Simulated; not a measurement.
Planning a GW calculation on Ga2Se3 (Cc).

```yaml
crystal:
  lattice:
    - [3.33000, -5.82500, 0.00000]
    - [3.33000, 5.82500, 0.00000]
    - [-2.07131, 0.00000, 6.32971]
  atoms:
    - { symbol: Ga, position: [0.21310, 0.72670, 0.99670] }
    - { symbol: Ga, position: [0.72670, 0.21310, 0.49670] }
    - { symbol: Ga, position: [0.57980, 0.42020, 0.00000] }
    - { symbol: Ga, position: [0.42020, 0.57980, 0.50000] }
    - { symbol: Se, position: [0.61610, 0.10170, 0.10730] }
    - { symbol: Se, position: [0.10170, 0.61610, 0.60730] }
    - { symbol: Se, position: [0.25040, 0.41400, 0.11160] }
    - { symbol: Se, position: [0.41400, 0.25040, 0.61160] }
    - { symbol: Se, position: [0.94810, 0.78950, 0.13680] }
    - { symbol: Se, position: [0.78950, 0.94810, 0.63680] }
```

The cell and positions come from the Crystallography Open Database and are kept as given unless a step says otherwise.

Runs so far (start LDA, PAW set soft_1 files, 4×4×2 mesh). Times are wall times on 1 × NVIDIA H100 80GB HBM3 (shared by 6 runs) with 3 threads of AMD EPYC 7R13 (Zen 3), shared host, good to a factor of about two.

```
bands summed  cutoff (eV)  gap on the mesh (eV)  time
         242           45                 2.046  21 s
         550           90                 2.045  63 s
```

**Question.** What should the next rung give, with 1098 bands and screening to 150 eV, and where is the limit?

The error falls about as one over the bands when the cutoff rises with them. A line through the two highest rungs given predicts 2.044 eV; the run gave 2.046 eV, close to it. The two highest rungs put the limit near 2.047 eV, the pair below near 2.044 eV; their difference is a rough measure of what is unsettled in bands and cutoff; the mesh is a separate error.

Gaps are over the mesh's points; an edge off the mesh would be missed. Limits: not at the basis limit; no spin-orbit coupling; coarse k mesh.

[Paths, hosts, dates, memory and timing lines, banners, echoed tables and standing remarks are left out of the program output.]

[Logs are printed without paths, hosts, clocks, repeated set-up lines and the standing remarks that a program may print on its own settings, such as how far it seeks lower states.]

[Runs of the session that timed out or met a known fault of the program may be left out.]

[Cells called generated may have been cut or substituted from an entry of the Crystallography Open Database or the Materials Project.]

[Hosts, paths, dates, database ids (printed as entryN), source tags and the programs' standing remarks are cut or masked in the printed files.]
